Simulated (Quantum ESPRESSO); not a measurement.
# Angle-resolved view of the (001) face of hcp Mg (6-atom slab), part 3 of 6

Wanted: the bands by layer, the work function or ionisation potential, and valence spectra of the (001) face of hcp Mg (6-atom slab).

From the literature, measured:
- Work function, clean Mg(0001) work function: 3.84 eV (clean Mg surface, quoted literature value; literature value quoted for comparison; surface orientation of the measured sample not stated explicitly). Quoted in “O adsorption and incipient oxidation of the Mg(0001) surface”, 2003, arxiv:cond-mat/0307038.
- Relaxation, expansion of first interlayer distance relative to bulk spacing: 1.7 % (clean Mg(0001), quoted literature value; literature value quoted for comparison; temperature not stated). Quoted in “O adsorption and incipient oxidation of the Mg(0001) surface”, 2003, arxiv:cond-mat/0307038.

Quantum ESPRESSO 7.5; DFT, PBEsol, plane waves, ultrasoft GBRV pseudopotentials, scalar-relativistic.

So far. Step 2 (The crystal that the slab is cut from: self-consistent …): The run ends at a pressure of -1.16 GPa.

## Step 4: Projected DOS and spectra

projwfc.x splits the states by atom and shell, which the spectra need, since each shell has its own cross section.

projwfc.in

```
&projwfc
  prefix = 'pes'
  outdir = './tmp'
  filpdos = 'pes'
  ngauss = 0
  degauss = 0.00735
  DeltaE = 0.05
  Emin = -24.74
  Emax = 17.26
/
```

Launch:

```console
> OMP_NUM_THREADS=1 mpirun -n 4 projwfc.x -nk 4 -in projwfc.in > projwfc.out
```

Output:

```text
[banner, memory and clock lines left out]
Program PROJWFC v.7.5 starts

          URL

     ./tmp/pes.save/

     IMPORTANT: XC functional enforced from input :
     Exchange-correlation= PBESOL
                           (   1   4  10   8   0   0   0)
     Any further DFT definition will be discarded
     Please, verify this is what you really want

     G-vector sticks info

     Gaussian broadening (read from input): ngauss,degauss=   0    0.007350

     Calling projwave ....

  Problem Sizes
  natomwfc =           10
  nbnd     =           22
  nkstot   =          222
  npwx     =         1362
  nkb      =           38

     Atomic states used for projection
     (read from pseudopotential files):

     state #   1: atom   1 (Mg ), wfc  1 (l=0 m= 1)
     state #   2: atom   1 (Mg ), wfc  2 (l=1 m= 1)
     state #   3: atom   1 (Mg ), wfc  2 (l=1 m= 2)
     state #   4: atom   1 (Mg ), wfc  2 (l=1 m= 3)
     state #   5: atom   1 (Mg ), wfc  3 (l=0 m= 1)
     state #   6: atom   2 (Mg ), wfc  1 (l=0 m= 1)
     state #   7: atom   2 (Mg ), wfc  2 (l=1 m= 1)
     state #   8: atom   2 (Mg ), wfc  2 (l=1 m= 2)
     state #   9: atom   2 (Mg ), wfc  2 (l=1 m= 3)
     state #  10: atom   2 (Mg ), wfc  3 (l=0 m= 1)

 k =   0.0000000000  0.0000000000  0.0000000000
==== e(   1) =   -70.43960 eV ====
     psi = 0.493*[#   1]+0.493*[#   6]+0.007*[#   5]+0.007*[#  10]
    |psi|^2 = 1.000
==== e(   2) =   -70.43676 eV ====
     psi = 0.500*[#   1]+0.500*[#   6]
    |psi|^2 = 1.000
==== e(   3) =   -37.41637 eV ====
     psi = 0.500*[#   2]+0.500*[#   7]
    |psi|^2 = 1.000
==== e(   4) =   -37.38860 eV ====
     psi = 0.250*[#   3]+0.250*[#   4]+0.250*[#   8]+0.250*[#   9]
    |psi|^2 = 1.000
==== e(   5) =   -37.38860 eV ====
     psi = 0.250*[#   3]+0.250*[#   4]+0.250*[#   8]+0.250*[#   9]
    |psi|^2 = 1.000
==== e(   6) =   -37.38519 eV ====
     psi = 0.500*[#   2]+0.500*[#   7]
    |psi|^2 = 1.000
==== e(   7) =   -37.38387 eV ====
     psi = 0.250*[#   3]+0.250*[#   4]+0.250*[#   8]+0.250*[#   9]
    |psi|^2 = 1.000
==== e(   8) =   -37.38387 eV ====
     psi = 0.250*[#   3]+0.250*[#   4]+0.250*[#   8]+0.250*[#   9]
    |psi|^2 = 1.000
==== e(   9) =    -1.60525 eV ====
     psi = 0.493*[#   5]+0.493*[#  10]+0.007*[#   1]+0.007*[#   6]
    |psi|^2 = 1.000
==== e(  10) =     3.61086 eV ====

    |psi|^2 = 0.000
==== e(  11) =     4.03075 eV ====
     psi = 0.489*[#   5]+0.489*[#  10]
    |psi|^2 = 0.978
==== e(  12) =    16.12811 eV ====

    |psi|^2 = 0.000
==== e(  13) =    16.12811 eV ====

    |psi|^2 = 0.000
==== e(  14) =    16.22622 eV ====

    |psi|^2 = 0.000
==== e(  15) =    16.22622 eV ====

    |psi|^2 = 0.000
==== e(  16) =    17.01613 eV ====

    |psi|^2 = 0.000
[...]
psi = 0.009*[#   5]+0.009*[#  10]
[...]
k =   0.0000000000  0.0000000000  0.0615953016
[...]
psi = 0.493*[#   1]+0.493*[#   6]+0.007*[#   5]+0.007*[#  10]
[...]
psi = 0.500*[#   1]+0.500*[#   6]
[...]
psi = 0.500*[#   2]+0.500*[#   7]
[...]
psi = 0.250*[#   3]+0.250*[#   4]+0.250*[#   8]+0.250*[#   9]
[...]
psi = 0.250*[#   3]+0.250*[#   4]+0.250*[#   8]+0.250*[#   9]
[...]
psi = 0.500*[#   2]+0.500*[#   7]
[...]
psi = 0.250*[#   3]+0.250*[#   4]+0.250*[#   8]+0.250*[#   9]
[...]
psi = 0.250*[#   3]+0.250*[#   4]+0.250*[#   8]+0.250*[#   9]
[...]
psi = 0.493*[#   5]+0.493*[#  10]+0.007*[#   1]+0.007*[#   6]
[...]
psi = 0.323*[#   5]+0.323*[#  10]
[...]
psi = 0.167*[#   5]+0.167*[#  10]
[...]
psi = 0.008*[#   5]+0.008*[#  10]
[...]
k =   0.0000000000  0.0000000000  0.1231906032
[...]
psi = 0.494*[#   1]+0.494*[#   6]+0.006*[#   5]+0.006*[#  10]
[...]
psi = 0.500*[#   1]+0.500*[#   6]
[...]
psi = 0.500*[#   2]+0.500*[#   7]
[...]
psi = 0.500*[#   2]+0.500*[#   7]
[...]
psi = 0.250*[#   3]+0.250*[#   4]+0.250*[#   8]+0.250*[#   9]
[...]
psi = 0.250*[#   3]+0.250*[#   4]+0.250*[#   8]+0.250*[#   9]
[...]
psi = 0.250*[#   3]+0.250*[#   4]+0.250*[#   8]+0.250*[#   9]
[...]
psi = 0.427*[#   5]+0.427*[#  10]
[...]
psi = 0.066*[#   5]+0.066*[#  10]
[...]
k =   0.0000000000  0.0000000000  0.1847859048
[...]
k =   0.0000000000  0.0000000000  0.2463812065
[...]
k =   0.0000000000  0.0000000000 -0.3079765081
[...]
k =   0.0000000000  0.0641500299  0.0000000000
[...]
k =   0.0000000000  0.0641500299  0.0615953016
[...]
psi = 0.458*[#   2]+0.458*[#   7]+0.021*[#   3]+0.021*[#   4]+0.021*[#   8]
          +0.021*[#   9]
[...]
psi = 0.229*[#   3]+0.229*[#   4]+0.229*[#   8]+0.229*[#   9]+0.042*[#   2]
          +0.042*[#   7]
[...]
k =   0.0000000000  0.0641500299  0.1231906032
[...]
psi = 0.244*[#   3]+0.244*[#   4]+0.244*[#   8]+0.244*[#   9]+0.011*[#   2]
          +0.011*[#   7]
[...]
psi = 0.459*[#   2]+0.459*[#   7]+0.020*[#   3]+0.020*[#   4]+0.020*[#   8]
          +0.020*[#   9]
[...]
psi = 0.235*[#   3]+0.235*[#   4]+0.235*[#   8]+0.235*[#   9]+0.030*[#   2]
          +0.030*[#   7]
[...]
k =   0.0000000000  0.0641500299  0.1847859048
[...]
psi = 0.482*[#   2]+0.482*[#   7]+0.009*[#   3]+0.009*[#   4]+0.009*[#   8]
          +0.009*[#   9]
[...]
psi = 0.249*[#   3]+0.249*[#   4]+0.249*[#   8]+0.249*[#   9]+0.002*[#   2]
          +0.002*[#   7]
[...]
psi = 0.241*[#   3]+0.241*[#   4]+0.241*[#   8]+0.241*[#   9]+0.017*[#   2]
          +0.017*[#   7]
[...]
k =   0.0000000000  0.0641500299  0.2463812065
[...]
psi = 0.496*[#   2]+0.496*[#   7]+0.002*[#   3]+0.002*[#   4]+0.002*[#   8]
          +0.002*[#   9]
[...]
psi = 0.489*[#   2]+0.489*[#   7]+0.005*[#   3]+0.005*[#   4]+0.005*[#   8]
          +0.005*[#   9]
[...]
psi = 0.248*[#   3]+0.248*[#   4]+0.248*[#   8]+0.248*[#   9]+0.003*[#   2]
          +0.003*[#   7]
[...]
psi = 0.245*[#   3]+0.245*[#   4]+0.245*[#   8]+0.245*[#   9]+0.010*[#   2]
          +0.010*[#   7]
[...]
k =   0.0000000000  0.0641500299 -0.3079765081
[...]
psi = 0.494*[#   2]+0.494*[#   7]+0.003*[#   3]+0.003*[#   4]+0.003*[#   8]
          +0.003*[#   9]
[...]
psi = 0.494*[#   2]+0.494*[#   7]+0.003*[#   3]+0.003*[#   4]+0.003*[#   8]
          +0.003*[#   9]
[...]
psi = 0.247*[#   3]+0.247*[#   4]+0.247*[#   8]+0.247*[#   9]+0.006*[#   2]
          +0.006*[#   7]
[...]
psi = 0.247*[#   3]+0.247*[#   4]+0.247*[#   8]+0.247*[#   9]+0.006*[#   2]
          +0.006*[#   7]
[...]
k =   0.0000000000  0.1283000598  0.0000000000
[...]
k =   0.0000000000  0.1283000598  0.0615953016
[...]
k =   0.0000000000  0.1283000598  0.1231906032
[...]
k =   0.0000000000  0.1283000598  0.1847859048
[...]
|psi|^2 
[... cut ...]
 5]+0.007*[#  10]
[...]
k =   0.2222222222  0.3849001795  0.0615953016
[...]
k =   0.2222222222  0.3849001795  0.1231906032
[...]
k =   0.2222222222  0.3849001795  0.1847859048
[...]
k =   0.2222222222  0.3849001795  0.2463812065
[...]
k =   0.2222222222  0.3849001795 -0.3079765081
[...]
k =   0.2222222222  0.4490502094  0.0000000000
[...]
psi = 0.498*[#   1]+0.498*[#   6]+0.002*[#   5]+0.002*[#  10]
[...]
psi = 0.250*[#   3]+0.250*[#   4]+0.250*[#   8]+0.250*[#   9]
[...]
psi = 0.250*[#   3]+0.250*[#   4]+0.250*[#   8]+0.250*[#   9]
[...]
psi = 0.250*[#   3]+0.250*[#   4]+0.250*[#   8]+0.250*[#   9]
[...]
psi = 0.250*[#   3]+0.250*[#   4]+0.250*[#   8]+0.250*[#   9]
[...]
psi = 0.364*[#   5]+0.364*[#  10]+0.002*[#   1]+0.002*[#   6]
[...]
k =   0.2222222222  0.4490502094  0.0615953016
[...]
psi = 0.498*[#   1]+0.498*[#   6]+0.002*[#   5]+0.002*[#  10]
[...]
+0.106*[#   7]
[...]
psi = 0.324*[#   2]+0.324*[#   7]+0.088*[#   3]+0.088*[#   4]+0.088*[#   8]
          +0.088*[#   9]
[...]
psi = 0.224*[#   3]+0.224*[#   4]+0.224*[#   8]+0.224*[#   9]+0.051*[#   2]
          +0.051*[#   7]
[...]
psi = 0.224*[#   3]+0.224*[#   4]+0.224*[#   8]+0.224*[#   9]+0.052*[#   2]
          +0.052*[#   7]
[...]
psi = 0.395*[#   2]+0.395*[#   7]+0.053*[#   3]+0.053*[#   4]+0.053*[#   8]
          +0.053*[#   9]
[...]
psi = 0.183*[#   5]+0.183*[#  10]
[...]
psi = 0.041*[#   5]+0.041*[#  10]
[...]
psi = 0.040*[#   5]+0.040*[#  10]
[...]
psi = 0.028*[#   5]+0.028*[#  10]
[...]
psi = 0.018*[#   5]+0.018*[#  10]
[...]
psi = 0.002*[#   5]+0.002*[#  10]
[...]
psi = 0.002*[#   5]+0.002*[#  10]
[...]
|psi|^2 = 0.001
==== e(  21) =    23.03067 eV ====

    |psi|^2 = 0.000
==== e(  22) =    24.12921 eV ====

    |psi|^2 = 0.001

 k =   0.2222222222  0.4490502094  0.1231906032
==== e(   1) =   -70.43677 eV ====
     psi = 0.500*[#   1]+0.500*[#   6]
    |psi|^2 = 1.000
==== e(   2) =   -70.43601 eV ====
     psi = 0.498*[#   1]+0.498*[#   6]+0.002*[#   5]+0.002*[#  10]
    |psi|^2 = 1.000
==== e(   3) =   -37.40857 eV ====
     psi = 0.168*[#   3]+0.168*[#   4]+0.168*[#   8]+0.168*[#   9]+0.163*[#   2]
          +0.163*[#   7]
    |psi|^2 = 1.000
==== e(   4) =   -37.40677 eV ====
     psi = 0.217*[#   3]+0.217*[#   4]+0.217*[#   8]+0.217*[#   9]+0.065*[#   2]
          +0.065*[#   7]
    |psi|^2 = 1.000
==== e(   5) =   -37.39965 eV ====
     psi = 0.183*[#   2]+0.183*[#   7]+0.159*[#   3]+0.159*[#   4]+0.159*[#   8]
          +0.159*[#   9]
    |psi|^2 = 1.000
==== e(   6) =   -37.39817 eV ====
     psi = 0.193*[#   2]+0.193*[#   7]+0.153*[#   3]+0.153*[#   4]+0.153*[#   8]
```

It took 1.5 s on 4 MPI ranks of Intel Xeon Platinum 8488C (Sapphire Rapids), shared host.

This step gave:

```yaml
zero_of_energy: Fermi level
share_of_occupied_states_in_no_projected_shell: 0.2821 of the occupied states in the window
dos_at_the_fermi_level: 0.9064 states/eV/cell
```

The DOS has structure finer than the step of the table below, so its rows give means over 1 eV, whole bins alone (the curve runs from -8.53 to 12.0 eV). Peaks (eV: height): total 6.1: 1.61, 7.3: 1.80, 8.0: 1.69, 8.6: 1.56, 9.6: 1.84, 11.1: 1.6, 11.9: 1.75; Mg 3s -5.2: 0.468, -4.7: 0.544, -3.7: 0.676, -3.0: 0.675, -2.6: 0.650, -2.0: 0.597, -1.3: 0.535; Mg 3p* 6.1: 1.54, 7.3: 1.75, 8.0: 1.65, 8.6: 1.52, 9.6: 1.81, 11.1: 1.59, 11.9: 1.73.

* holds the states left over by the projection beside any projected weight of its own. DOS against E, zero at the Fermi level; means over each step; values in states/eV/cell:

| E (eV) | total | Mg 3s | Mg 3p* |
| --- | --- | --- | --- |
| -8 | 0 | 0 | 0 |
| -7 | 0.0477 | 0.0477 | 6.4e-5 |
| -6 | 0.294 | 0.292 | 0.00173 |
| -5 | 0.438 | 0.430 | 0.00832 |
| -4 | 0.550 | 0.520 | 0.0297 |
| -3 | 0.652 | 0.562 | 0.0900 |
| -2 | 0.741 | 0.512 | 0.229 |
| -1 | 0.853 | 0.360 | 0.493 |
| 0 | 0.820 | 0.302 | 0.518 |
| 1 | 1.00 | 0.247 | 0.758 |
| 2 | 0.983 | 0.178 | 0.805 |
| 3 | 1.09 | 0.146 | 0.945 |
| 4 | 1.12 | 0.0840 | 1.04 |
| 5 | 1.13 | 0.0666 | 1.06 |
| 6 | 1.19 | 0.0789 | 1.11 |
| 7 | 1.37 | 0.0486 | 1.32 |
| 8 | 1.29 | 0.0282 | 1.26 |
| 9 | 1.36 | 0.0254 | 1.34 |
| 10 | 1.47 | 0.0170 | 1.45 |
| 11 | 1.46 | 0.0123 | 1.45 |

This run's widths, added to any smearing of the DOS itself: Gaussian 0.2 eV, Lorentzian 0.2 eV plus 0.08 an eV of depth. The intensity by binding energy, zero at the Fermi level; values in % of the maximum within 13 eV:

| binding energy (eV) | 21.2 eV | 60 eV | 1486.7 eV | 5414.7 eV | 8047.8 eV |
| --- | --- | --- | --- | --- | --- |
| -1.0 | 3.37 | 3.84 | 3.26 | 3.18 | 3.18 |
| -0.5 | 6.30 | 7.67 | 6.02 | 5.83 | 5.81 |
| 0.0 | 38.3 | 52.7 | 35.8 | 34.0 | 33.8 |
| 0.5 | 60.0 | 82.1 | 56.1 | 53.3 | 53.1 |
| 1.0 | 72.6 | 91.0 | 69.0 | 66.5 | 66.3 |
| 1.5 | 86.2 | 95.5 | 83.9 | 82.2 | 82.1 |
| 2.0 | 96.5 | 97.5 | 95.3 | 94.4 | 94.3 |
| 2.5 | 98.6 | 94.5 | 98.0 | 97.7 | 97.6 |
| 3.0 | 99.3 | 91.8 | 99.2 | 99.2 | 99.2 |
| 3.5 | 93.1 | 84.2 | 93.3 | 93.4 | 93.4 |
| 4.0 | 89.1 | 79.5 | 89.5 | 89.8 | 89.8 |
| 4.5 | 81.2 | 71.7 | 81.6 | 81.9 | 82.0 |
| 5.0 | 71.4 | 62.7 | 71.8 | 72.1 | 72.2 |
| 5.5 | 60.2 | 52.7 | 60.6 | 60.9 | 60.9 |
| 6.0 | 46.8 | 40.9 | 47.1 | 47.3 | 47.4 |
| 6.5 | 30.3 | 26.5 | 30.5 | 30.7 | 30.7 |
| 7.0 | 13.8 | 12.1 | 13.9 | 13.9 | 13.9 |
| 7.5 | 6.40 | 5.67 | 6.43 | 6.46 | 6.46 |
| 8.0 | 3.87 | 3.45 | 3.89 | 3.90 | 3.90 |
| 8.5 | 2.68 | 2.40 | 2.69 | 2.70 | 2.70 |

Maxima picked by a test of local sharpness, so broad peaks and shoulders can be missing; peaks within 0.45 eV of a curve's cut are left out. Valence peaks, by row:

| photon energy (eV) | binding energy (eV) | height (% of the maximum within 13 eV) | main shell | its share (%) |
| --- | --- | --- | --- | --- |
| 21.2 | 3.752 | 92.94 | Mg 3s | 99.18 |
| 21.2 | 3.102 | 100 | Mg 3s | 98.56 |
| 21.2 | 2.402 | 98.76 | Mg 3s | 97.28 |
| 21.2 | 1.352 | 87.16 | Mg 3s | 92.52 |
| 60 | 3.052 | 92.13 | Mg 3s | 92.62 |
| 60 | 2.052 | 97.97 | Mg 3s | 83.22 |
| 60 | 1.302 | 100 | Mg 3s | 69.22 |
| 1487 | 3.752 | 93.25 | Mg 3s | 99.61 |
| 1487 | 3.102 | 100 | Mg 3s | 99.32 |
| 1487 | 2.452 | 98.13 | Mg 3s | 98.76 |
| 1487 | 1.402 | 84.46 | Mg 3s | 96.51 |
| 5415 | 3.752 | 93.47 | Mg 3s | 99.92 |
| 5415 | 3.102 | 100 | Mg 3s | 99.85 |
| 5415 | 2.502 | 97.71 | Mg 3s | 99.74 |
| 5415 | 1.402 | 82.59 | Mg 3s | 99.22 |
| 8048 | 3.752 | 93.49 | Mg 3s | 99.95 |
| 8048 | 3.102 | 100 | Mg 3s | 99.91 |
| 8048 | 2.502 | 97.67 | Mg 3s | 99.84 |
| 8048 | 1.402 | 82.4 | Mg 3s | 99.51 |

The spectra weight each projected shell by its atomic cross section (Dirac–Hartree–Slater) and angular factor, for linear light with the analyser at 10° from the polarisation. Broadening, on top of any smearing of the DOS itself: a Gaussian of 0.2 eV and a Lorentzian of 0.2 eV plus 0.08 times the binding energy (full widths), Fermi edge at 20 K. Curves are cut 10 eV under the photon energy, above any shell that the free atom's threshold puts out of reach, or at the lower edge of the window: 8.6 eV at 21.2 eV, 8.6 eV at 60 eV, 8.6 eV at 1486.7 eV, 8.6 eV at 5414.7 eV and 8.6 eV at 8047.8 eV. Dipole terms alone, which is rough above 3 keV; no background, satellites or final-state effects.

Share of each shell in the spectrum's area (%), by photon energy:

| shell | 21.2 eV | 60 eV | 1486.7 eV | 5414.7 eV | 8047.8 eV |
| --- | --- | --- | --- | --- | --- |
| Mg 3s | 96.5 | 83.9 | 98.3 | 99.6 | 99.8 |
| Mg 3p* | 3.5 | 16.1 | 1.7 | 0.4 | 0.2 |

At the Fermi level the DOS is 0.91 states/eV a cell.

(Part 3 of 6 ends here.)

[Logs are printed without paths, hosts, clocks, repeated set-up lines and the standing remarks that a program may print on its own settings, such as how far it seeks lower states.]

[Hosts, paths, dates, database ids (printed as entryN), source tags and the programs' standing remarks are cut or masked in the printed files.]

[Maps of the electrostatic potential energy from the unnamed code leave out the sawtooth potential of an applied field or a dipole correction, so their vacuum need not be flat; work functions include it.]
